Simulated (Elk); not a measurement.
## Electronic structure of magnetic BaFeO3

Wanted: the exchange-split electronic structure of BaFeO3.

Calculated with Elk 11.2.3 (patched build); PBE with U = 4.50 eV on Fe d; all-electron APW+lo, Dirac cores, scalar-relativistic bands.

The database entry behind the starting cell differs from later determinations by our own check (an axis about 1.3 % long against later determinations), so it need not match the best structure at ambient conditions.

## 1. Set-up

The structure is cubic, space group Pm-3m (No. 221). The conventional cell has a = 4.020 Å, b = 4.020 Å, c = 4.020 Å, α = 90.00°, β = 90.00°, γ = 90.00°. Nearest to Ba lie 12 O at 2.84 Å. Fe has 6 O at 2.01 Å nearest. Nearest to O lie 2 Fe at 2.01 Å and 4 Ba at 2.84 Å. Farther neighbours and most contacts between anions are not listed.

As a file:

```cif
data_structure
_symmetry_space_group_name_H-M 'P 1'
_symmetry_Int_Tables_number 1
_cell_length_a 4.0200
_cell_length_b 4.0200
_cell_length_c 4.0200
_cell_angle_alpha 90.000
_cell_angle_beta 90.000
_cell_angle_gamma 90.000
_cell_volume 64.96
loop_
_atom_site_label
_atom_site_type_symbol
_atom_site_fract_x
_atom_site_fract_y
_atom_site_fract_z
_atom_site_occupancy
Ba1 Ba 0.00000 0.00000 0.00000 1
Fe2 Fe 0.50000 0.50000 0.50000 1
O3 O 0.50000 0.50000 0.00000 1
O4 O 0.00000 0.50000 0.50000 1
O5 O 0.50000 0.00000 0.50000 1
```

## 2. The magnetic state

Bands and densities of states are read from a converged potential, so the magnetic state comes first.

This is the lowest of the starts that converged (ferro +).

Moments are seeded by fields in the spheres (the last three columns under atoms), set against the wanted direction and reduced each loop.

elk.in reads:

```
tasks
  0
  33
  73

xctype
  20

rgkmax
  7.0

nempty
  12

swidth
  0.003675

reducebf
  0.6

epsengy
  1e-05

maxscl
  100

lmaxi
  3

spinpol
  .true.

sppath
  './'

avec
  7.59669902100 0.00000000000 0.00000000000
  0.00000000000 7.59669902100 0.00000000000
  0.00000000000 0.00000000000 7.59669902100

atoms
  3
  'Ba.in'
  1
  0.0000000000 0.0000000000 0.0000000000   0.000000 0.000000 0.000000
  'Fe.in'
  1
  0.5000000000 0.5000000000 0.5000000000   0.000000 0.000000 -0.400000
  'O.in'
  3
  0.5000000000 0.5000000000 0.0000000000   0.000000 0.000000 0.000000
  0.0000000000 0.5000000000 0.5000000000   0.000000 0.000000 0.000000
  0.5000000000 0.0000000000 0.5000000000   0.000000 0.000000 0.000000

ngridk
  8 8 8

dft+u
  1 1
  2 2 0.165372 0.000000

plot3d
  0 0 0
  1 0 0
  0 1 0
  0 0 1
  21 21 21
```

Launch:

```sh
> OMP_NUM_THREADS=8 elk
```

Numbers of over 12 decimals in the logs are rounded to 6 here.

What it wrote:

```text
Warning(gndstate): forces or DFT+U at lmaxo under 8 : 6
  [figures from our tests cut]: type lmaxo 8 and lmaxapw 10

--- INFO.OUT ---
┌─────────────────────────┐
│ Elk code version 11.2.3 │
└─────────────────────────┘

All units are atomic (Hartree, Bohr, etc.)

┌─────────────────────────────────────────────────┐
│ Ground-state run starting from atomic densities │
└─────────────────────────────────────────────────┘

Lattice vectors :
   7.596699021       0.000000000       0.000000000
   0.000000000       7.596699021       0.000000000
   0.000000000       0.000000000       7.596699021

Species : 1 (Ba)
 parameters loaded from : Ba.in
 name : barium
 nuclear charge    :   -56.00000000
 electronic charge :    56.00000000
 atomic mass :    250331.8071
 muffin-tin radius :    2.800000000
 number of radial points in muffin-tin :   1393
 inner part over the whole radius :   0.9950032293E-02
 number on inner part of muffin-tin    :    996
 approximate nuclear radius :   0.9171481901E-04
 number of mesh points to nuclear radius :    504
 atomic positions (lattice), magnetic fields (Cartesian) :
  1 :   0.00000000  0.00000000  0.00000000    0.00000000  0.00000000  0.00000000

Species : 2 (Fe)
 parameters loaded from : Fe.in
 name : iron
 nuclear charge    :   -26.00000000
 electronic charge :    26.00000000
 atomic mass :    101799.2075
 muffin-tin radius :    2.141914006
 number of radial points in muffin-tin :    993
 inner part over the whole radius :   0.9919286542E-02
 number on inner part of muffin-tin    :    698
 approximate nuclear radius :   0.7160107270E-04
 number of mesh points to nuclear radius :    334
 atomic positions (lattice), magnetic fields (Cartesian) :
  1 :   0.50000000  0.50000000  0.50000000    0.00000000  0.00000000 -0.40000000

Species : 3 (O)
 parameters loaded from : O.in
 name : oxygen
 nuclear charge    :   -8.000000000
 electronic charge :    8.000000000
 atomic mass :    29165.12205
 muffin-tin radius :    1.606435505
 number of radial points in muffin-tin :    593
 inner part over the whole radius :   0.9821042156E-02
 number on inner part of muffin-tin    :    406
 approximate nuclear radius :   0.5115538663E-04
 number of mesh points to nuclear radius :    174
 atomic positions (lattice), magnetic fields (Cartesian) :
  1 :   0.50000000  0.50000000  0.00000000    0.00000000  0.00000000  0.00000000
  2 :   0.00000000  0.50000000  0.50000000    0.00000000  0.00000000  0.00000000
  3 :   0.50000000  0.00000000  0.50000000    0.00000000  0.00000000  0.00000000

Total number of atoms per unit cell :    5
Total muffin-tin volume :    185.2095994
 ratio of muffin-tin to unit cell volume :   0.4224630518

Spin treatment :
 spin-polarised
 global magnetic field (Cartesian) :    0.000000000       0.000000000       0.000000000
 collinear magnetisation in z-direction

Number of Bravais lattice symmetries :   48
Number of crystal symmetries         :   48
Crystal has inversion symmetry
Real symmetric eigensolver will be used

k-point grid :      8     8     8
k-point offset :    0.000000000       0.000000000       0.000000000
k-point set is reduced with full crystal symmetry group
Total number of k-points :       35

Muffin-tin radius times maximum |G+k| :    7.000000000
 using average radius
Maximum |G+k| for APW functions       :    3.585617181
Maximum (1/2)|G+k|²                   :    6.428325284
Maximum |G| for potential and density :    12.00000000
Constant for pseudocharge density :    8
 order of it for each species :   15  15  15
 order of it for pair densities of each species (exact exchange by exxq0 0: 15) :   15  12   5
Radial integration step length :    1

G-vector grid sizes :     30    30    30
Number of G-vectors :    12893

Maximum angular momentum used for
 APW functions            :    8
 outer part of muffin-tin :    6
 inner part of muffin-tin :    3

Number of empty states         :     60
Total number of valence states :    176
Total number of core states    :     52

Third-order local-orbitals added for an l without core states : T
Total number of local-orbitals :     65

Exchange-correlation functional :     20     0     0
 Perdew-Burke-Ernzerhof, Phys. Rev. Lett. 77, 3865 (1996)
 gradient requirement :    1
 generalised gradient approximation (GGA)

DFT+U calculation
 fully localised limit (FLL)
 see Phys. Rev. B 52, R5467 (1995)
 species : 2 (Fe), l = 2, U =   0.16537200, J =   0.00000000

Smearing type :    3
 Fermi-Dirac
Smearing width :   0.3675000000E-02
Effective electronic temperature (K) :    1160.473216

Mixing type :    3
 Broyden mixing, J. Phys. A: Math. Gen. 17, L317 (1984)

Kohn-Sham potential initialised from atomic data

┌──────────────────────────────┐
│ Self-consistent loop started │
└──────────────────────────────┘

┌─────────────────┐
│ Loop number : 1 │
└─────────────────┘

Energies :
 Fermi                       :     0.144488
 sum of occupied eigenvalues :     -5867.5857962135
 electron kinetic            :      10197.273055438
 core electron kinetic       :      9748.5345414961
 Coulomb                     :     -19556.087594041
 Coulomb potential           :     -15703.196388811
 nuclear-nuclear             :     -1027.0915150280
 electron-nuclear            :     -21375.624064898
 Hartree                     :      2846.6279858851
 Madelung                    :     -11704.489399635
 xc potential                :     -361.47397380704
 xc effective B-field        :    -0.280686
 external B-field            :      0.000000
 exchange                    :     -274.71311709197
 correlation                 :     -5.050374
 DFT+U                       :     0.273693
 electron entropic           :    -0.11104204826993E-02
 total energy                :     -9638.3054471636
 (external B-field energy excluded from total)

Density of states at Fermi energy :    22.90981731
 (states/Hartree/unit cell)

Estimated indirect band gap :   0.4988254094E-02
 from k-point 4 to k-point 5
Estimated direct band gap   :   0.8423235833E-02
 at k-point 4

Charges :
 core                        :    52.00000000
 valence                     :    54.00000000
 interstitial                :    6.612918609
 muffin-tins (core leakage)
  species : 1 (Ba)
   atom 1                    :    53.61487241     (  0.5191472809E-05)
  species : 2 (Fe)
   atom 1                    :    22.87697495     ( -0.2192826773E-06)
  species : 3 (O)
   atom 1                    :    7.631744674     ( -0.1720431793E-06)
   atom 2                    :    7.631744674     ( -0.1720431793E-06)
   atom 3                    :    7.631744674     ( -0.1720431793E-06)
 total in muffin-tins        :    99.38708139
 total calculated charge     :    105.9995308
 total charge                :    106.0000000
 error                       :   0.4692139110E-03

Moments :
 interstitial                :   0.2158895074
 muffin-tins
  species : 1 (Ba)
   atom 1                    :   0.7748227478E-02
  species : 2 (Fe)
   atom 1                    :    3.575529055
  species : 3 (O)
   atom 1                    :   0.4994234770E-01
   atom 2                    :   0.4994234770E-01
   atom 3                    :   0.4994234770E-01
 total in muffin-tins        :    3.733104325
 total moment                :    3.948993833

[... earlier loops left out ...]

┌──────────────────┐
│ Loop number : 26 │
└──────────────────┘

Energies :
 Fermi                       :     0.236952
 sum of occupied eigenvalues :     -5853.9809729671
 electron kinetic            :      10203.376936428
 core electron kinetic       :      9748.0219705044
 Coulomb                     :     -19561.741768858
 Coulomb potential           :     -15692.669348258
 nuclear-nuclear             :     -1027.0915150280
 electron-nuclear            :     -21397.101501473
 Hartree                     :      2862.4512476431
 Madelung                    :     -11715.407094729
 xc potential                :     -364.35930297669
 xc effective B-field        :    -0.329258
 external B-field            :      0.000000
 exchange                    :     -274.88839385119
 correlation                 :     -5.072150
 DFT+U                       :     0.371432
 electron entropic           :    -0.23873984977792E-02
 total energy                :     -9637.9563313560
 (external B-field energy excluded from total)

Density of states at Fermi energy :    52.29094369
 (states/Hartree/unit cell)

Estimated indirect band gap :   0.7427665582E-03
 from k-point 27 to k-point 15
Estimated direct band gap   :   0.2809607239E-02
 at k-point 31

Charges :
 core                        :    52.00000000
 valence                     :    54.00000000
 interstitial                :    6.833045426
 muffin-tins (core leakage)
  species : 1 (Ba)
   atom 1                    :    53.77059900     (  0.5081637511E-05)
  species : 2 (Fe)
   atom 1                    :    24.05515095     ( -0.2192832316E-06)
  species : 3 (O)
   atom 1                    :    7.113734874     ( -0.1693276852E-06)
   atom 2                    :    7.113734874     ( -0.1693276852E-06)
   atom 3                    :    7.113734874     ( -0.1693276852E-06)
 total in muffin-tins        :    99.16695457
 total calculated charge     :    105.9996942
 total charge                :    106.0000000
 error                       :   0.3058302256E-03

Moments :
 interstitial                :   0.1187798173
 muffin-tins
  species : 1 (Ba)
   atom 1                    :   0.7519856960E-02
  species : 2 (Fe)
   atom 1                    :    3.916335768
  species : 3 (O)
   atom 1                    :   0.6280308399E-01
   atom 2                    :   0.6280308399E-01
   atom 3                    :   0.6280308399E-01
 total in muffin-tins        :    4.112264877
 total moment                :    4.231044694

┌──────────────────────────────┐
│ Self-consistent loop stopped │
└──────────────────────────────┘

Warning : forces or DFT+U at lmaxo under 8 : 6

Wrote STATE.OUT
```

Wall time 3.1 min (8 threads of Arm Neoverse V2, shared host); peak memory 0.91 GiB.

Spin moment in the muffin-tin sphere by atom:

| atom | spin moment in the muffin-tin sphere (μB) |
| --- | --- |
| Ba1 | 0.01 |
| Fe2 | 3.92 |
| O3 | 0.06 |
| O4 | 0.06 |
| O5 | 0.06 |

Numbers from this step:

| Item | Value |
| --- | --- |
| density of states at the Fermi level | 1.922 states/eV/cell |
| moment between the spheres | 0.1188 μB |
| magnetization | 4.231 μB |
| final state | ferromagnetic |

## 3. Levels along a path and on the mesh

The potential is kept. Point names follow a standard table for this cell's lattice and can differ from other conventions. The density of states is interpolated from the levels on the mesh (so its value at the Fermi level can differ from the smeared one of the ground-state run), and the bands are solved anew along a path of special points.

Changes to elk.in since step 2:

```diff
@@ -1,5 +1,5 @@
 tasks
-  0
-  33
-  73
+  10
+  20
+  15
 
@@ -47,3 +47,3 @@
   1
-  0.5000000000 0.5000000000 0.5000000000   0.000000 0.000000 -0.400000
+  0.5000000000 0.5000000000 0.5000000000   0.000000 0.000000 -0.000400
   'O.in'
@@ -61,7 +61,14 @@
 
-plot3d
-  0 0 0
-  1 0 0
-  0 1 0
-  0 0 1
-  21 21 21
+wplot
+  300 60 1
+  -0.35000 0.25000
+
+plot1d
+  7 84
+  0.00000000 0.00000000 0.00000000
+  0.00000000 0.50000000 0.00000000
+  0.50000000 0.50000000 0.00000000
+  0.00000000 0.00000000 0.00000000
+  0.50000000 0.50000000 0.50000000
+  0.00000000 0.50000000 0.00000000
+  0.50000000 0.50000000 0.50000000
```

Launch:

```sh
> OMP_NUM_THREADS=8 elk
```

What it wrote:

```text
┌─────────────────────────────────┐
│ Elk code version 11.2.3 started │
└─────────────────────────────────┘

Info(readinput): the functional depends on the density's gradient
 muffin-tin radial points multiplied by    2.00000
 (not where nrmtscf is given)

┌───────────────────┐
│ Current task : 10 │
└───────────────────┘
Info(checkmt): changed muffin-tin radius of species 2 (Fe) from   2.4000 to   2.1419
Info(checkmt): changed muffin-tin radius of species 3 (O) from   1.8000 to   1.6064

Info(writedos):
 Total density of states written to TDOS.OUT

 Partial density of states written to PDOS_Sss_Aaaaa.OUT
 for all species and atoms

 Spin-quantisation axis :    0.000000000       0.000000000       1.000000000

 Eigenvalues of a random matrix symmetrised with the site
 symmetries in the Yₗₘ basis written to ELMIREP.OUT for all
 species and atoms. Degenerate eigenvalues correspond to
 irreducible representations of each site symmetry group

 Interstitial density of states written to IDOS.OUT

 Fermi energy is at zero in plots

 DOS units are states/Hartree/unit cell

┌───────────────────┐
│ Current task : 20 │
└───────────────────┘

Info(bandstr):
 Band structure plot written to BAND.OUT

 Fermi energy is at zero in plot

 Vertex location lines written to BANDLINES.OUT

┌───────────────────┐
│ Current task : 15 │
└───────────────────┘

Info(writelsj):
 muffin-tin L, S and J expectation values written to LSJ.OUT

┌──────────────────┐
│ Elk code stopped │
└──────────────────┘
```

Run time: 80 s. Hardware: 8 threads; peak memory 1.7 GiB; 6.1 min of CPU time.

Electronic bands along the path, in eV, zero at the Fermi level; # counts the bands kept:

| point | up #11 | up #12 | up #13 | up #14 | down #6 | down #7 | down #8 | down #9 |
| --- | --- | --- | --- | --- | --- | --- | --- | --- |
| Γ | -1.22 | -0.33 | -0.33 | -0.33 | -1.01 | -0.21 | -0.20 | -0.20 |
| 0.55 of the way | -1.22 | -0.87 | -0.54 | -0.54 | -1.43 | -1.31 | -0.63 | -0.63 |
| X | -1.02 | -1.02 | -0.81 | -0.81 | -1.61 | -1.61 | -0.91 | -0.91 |
| 0.55 of the way | -1.23 | -1.20 | -0.49 | 0.59 | -1.69 | -1.21 | -1.04 | -0.35 |
| M | -1.04 | -1.04 | -0.22 | 1.33 | -2.38 | -0.82 | -0.82 | 0.01 |
| halfway | -1.35 | -0.98 | -0.73 | 0.20 | -1.46 | -1.09 | -0.91 | -0.43 |
| Γ | -1.22 | -0.33 | -0.33 | -0.33 | -1.01 | -0.21 | -0.20 | -0.20 |
| halfway | -1.32 | -0.73 | 0.09 | 0.10 | -2.10 | -0.65 | -0.65 | -0.51 |
| R | -0.18 | -0.18 | 1.33 | 1.34 | -2.13 | 0.05 | 0.05 | 0.05 |
| halfway | -0.74 | -0.49 | -0.09 | 0.59 | -2.00 | -0.82 | -0.54 | -0.40 |
| X | -1.02 | -1.02 | -0.81 | -0.81 | -1.61 | -1.61 | -0.91 | -0.91 |
| 0.47 of the way | -0.78 | -0.53 | -0.20 | 0.50 | -1.95 | -0.87 | -0.60 | -0.48 |
| R | -0.18 | -0.18 | 1.33 | 1.34 | -2.13 | 0.05 | 0.05 | 0.05 |

The density of states has structure finer than the step of the table below, so its rows give means over 0.5 eV, whole bins alone (the curve runs from -9.52 to 6.75 eV). Peaks (eV: height): up -9.47: 4.41, -6.42: 11.6, -2.01: 2.94, -1.36: 7.18; down -9.47: 4.78, -3.43: 6.17, -2.12: 4.59, 2.39: 5.77; Ba1 p up -9.47: 3.79; Ba1 p down -9.47: 4.14; Fe2 d up -6.42: 9.94.

Density of states against energy, zero at the Fermi level; means over each step; 7 of 8 lines; values in states/eV/cell:

```csv
energy (eV),up,down,Ba1 p up,Ba1 p down,Fe2 d up,Fe2 d down,O3 p up
-8.0,0,0,0,0,0,0,0
-7.5,0.298,0,6.0e-4,0,0.215,0,0.0175
-7.0,1.89,0,0.0138,0,1.32,0,0.106
-6.5,6.58,0,0.140,0,5.51,0,0.112
-6.0,0.721,0.00593,0.00553,0,0.496,9.2e-6,0.0357
-5.5,0.609,0.198,0.00265,5.8e-5,0.358,0.00275,0.0387
-5.0,0.312,0.719,3.8e-4,2.1e-4,0.0910,0.0407,0.0359
-4.5,0.347,0.748,6.3e-4,0.00260,0.0296,0.0659,0.0548
-4.0,0.528,0.368,0.00333,0.00506,0.0346,0.0520,0.0891
-3.5,0.874,3.88,0.0145,0.0458,0.0442,0.605,0.154
-3.0,0.595,1.08,0.00714,0.0247,0.114,0.0968,0.0893
-2.5,0.603,0.768,0.00911,0.0261,0.111,0.0830,0.0927
-2.0,1.94,2.81,0.0275,0.142,0.228,0.327,0.340
-1.5,4.11,1.39,0.119,0.0199,0.272,0.0884,0.820
-1.0,3.57,2.92,0.0971,0.0609,0.171,0.0878,0.769
-0.5,2.62,2.46,0.0348,0.0527,0.0897,0.0662,0.623
0.0,1.10,0.658,0.00933,0.00213,0.142,0.00217,0.243
0.5,0.669,0,0.00162,0,0.151,0,0.136
1.0,0.586,0.00463,1.9e-4,0,0.157,0.00394,0.116
1.5,0.0395,0.792,0,2.8e-4,0.0112,0.652,0.00837
2.0,0,2.59,0,0.00229,0,2.11,0
2.5,0,4.07,0,0.00802,0,3.22,0
3.0,0,0.701,0,6.3e-4,0,0.523,0
3.5,0,0.695,0,1.3e-4,0,0.489,0
4.0,0,0.613,0,5.0e-5,0,0.415,0
4.5,0,0.524,0,0,0,0.346,0
5.0,2.1e-5,0.0102,0,0,0,0.00667,0
5.5,0.0454,0.0343,7.2e-5,4.7e-5,0,1.3e-5,2.9e-4
6.0,0.167,0.153,5.1e-4,4.4e-4,9.5e-5,3.2e-4,0.00221
```

## 4. What came out

* state: ferromagnetic
* largest moment: 3.92 μB

In words: Right at the Fermi level (the table gives means over its steps) the density of states is 1.0 states/eV a cell for spin up and 0.62 for spin down. Within the window shown, the centres of the Fe2 d states of the two spins lie 7.3 eV apart, a rough measure of the splitting of the spins, to which the U adds. The state is the lowest of the starts that converged; no opposed start was among them. These are Kohn–Sham levels without spin–orbit coupling. The net moment is no whole number, as in a metal, where a U can create or inflate moments that the crystal lacks. With a GGA and lmaxo under 10 this build's totals carry angular errors that reach some ten meV an atom in oxides, so smaller differences are in doubt.

[Logs and program files are shortened in this print: banners, set-up blocks, solver, clock and traceback lines can be left out without a mark of their own.]

[Logs are printed without paths, hosts, clocks, repeated set-up lines and the standing remarks that a program may print on its own settings, such as how far it seeks lower states.]

[Hosts, paths, dates, database ids (printed as entryN), source tags and the programs' standing remarks are cut or masked in the printed files.]

[Where a cell is said to come from a database of computed structures, the database is the Materials Project.]
